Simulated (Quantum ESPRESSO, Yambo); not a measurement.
Related calculations, starting from KBr (Fm-3m).

It takes space group Fm-3m (No. 225, cubic). Conventional cell: a = 6.600 Å, b = 6.600 Å, c = 6.600 Å, α = 90.00°, β = 90.00°, γ = 90.00°. Nearest to K lie 6 Br at 3.30 Å. Nearest to Br lie 6 K at 3.30 Å. Farther neighbours and most contacts between anions are not listed.

```xyz
2
Lattice="0.0000 3.3000 3.3000 3.3000 0.0000 3.3000 3.3000 3.3000 0.0000" Properties=species:S:1:pos:R:3 pbc="T T T"
K     0.0000    0.0000    0.0000
Br    3.3000    3.3000    3.3000
```

The cell and positions come from the Crystallography Open Database and are kept as given unless a step says otherwise.

G0W0 on PBE (4×4×4 mesh, Godby-Needs plasmon pole) with the screening cutoff raised and the other setting held. Program: Yambo 5.3.0.

```
                             run  1000 × cutoff^(−3/2) (eV^(−3/2))  G0W0 gap (eV)
129 bands, screening to 408.2 eV                            0.1213          7.665
129 bands, screening to 326.5 eV                            0.1695          7.667
129 bands, screening to 258.5 eV                            0.2406          7.669
 129 bands, screening to 81.6 eV                             1.357          7.608
```

Q: Fit the values against 1000 × cutoff^(−3/2) by a straight line and predict the withheld run, 129 bands, screening to 129.3 eV (1000 × cutoff^(−3/2) = 0.6801). How good is the prediction?

Least squares: the means are x = 0.472 and y = 7.652 eV; Σ(x − x̄)(y − ȳ) = -0.05216 and Σ(x − x̄)² = 1.051, so the slope is -0.04964.

G0W0: 7.676 −0.0496 x eV, with an r.m.s. residual of 0.003 eV. It predicts 7.642 eV; the run gave 7.662 eV, a miss of +0.020 eV, 33 % of the range of the series. The form is too simple for this series: the cheapest rung is not yet where the law holds.

With all rows in place the slope between neighbours lies between -0.07996 and +0.04323, so the series is no line and its intercept is not to be trusted.

Bands and cutoff are coupled, so one setting never gives the basis limit.

Limits: not at the basis limit; no spin-orbit coupling.

Wall times in the study that this comes from, which may hold more runs than are used here (PBE, KBr, 2 atoms, cutoff 76 Ry), all on 4 MPI ranks of Arm Neoverse V1, shared host:

| program | run | k-mesh | bands | wall time |
| --- | --- | --- | --- | --- |
| Quantum ESPRESSO's pw.x | SCF | 6×6×6 | – | 10 s |
| Quantum ESPRESSO's pw.x | states at fixed density | 4×4×4 | 474 | 93 s |

Each time is that of one step. Some steps read the files of earlier runs, which need not all be listed here.

[Paths, hosts, dates, memory and timing lines, banners, echoed tables and standing remarks are left out of the program output.]

[Logs are printed without paths, hosts, clocks, repeated set-up lines and the standing remarks that a program may print on its own settings, such as how far it seeks lower states.]

[Runs of the session that timed out or met a known fault of the program may be left out.]

[Hosts, paths, dates, database ids (printed as entryN), source tags and the programs' standing remarks are cut or masked in the printed files.]

[This study's Quantum ESPRESSO runs used version 7.5.]
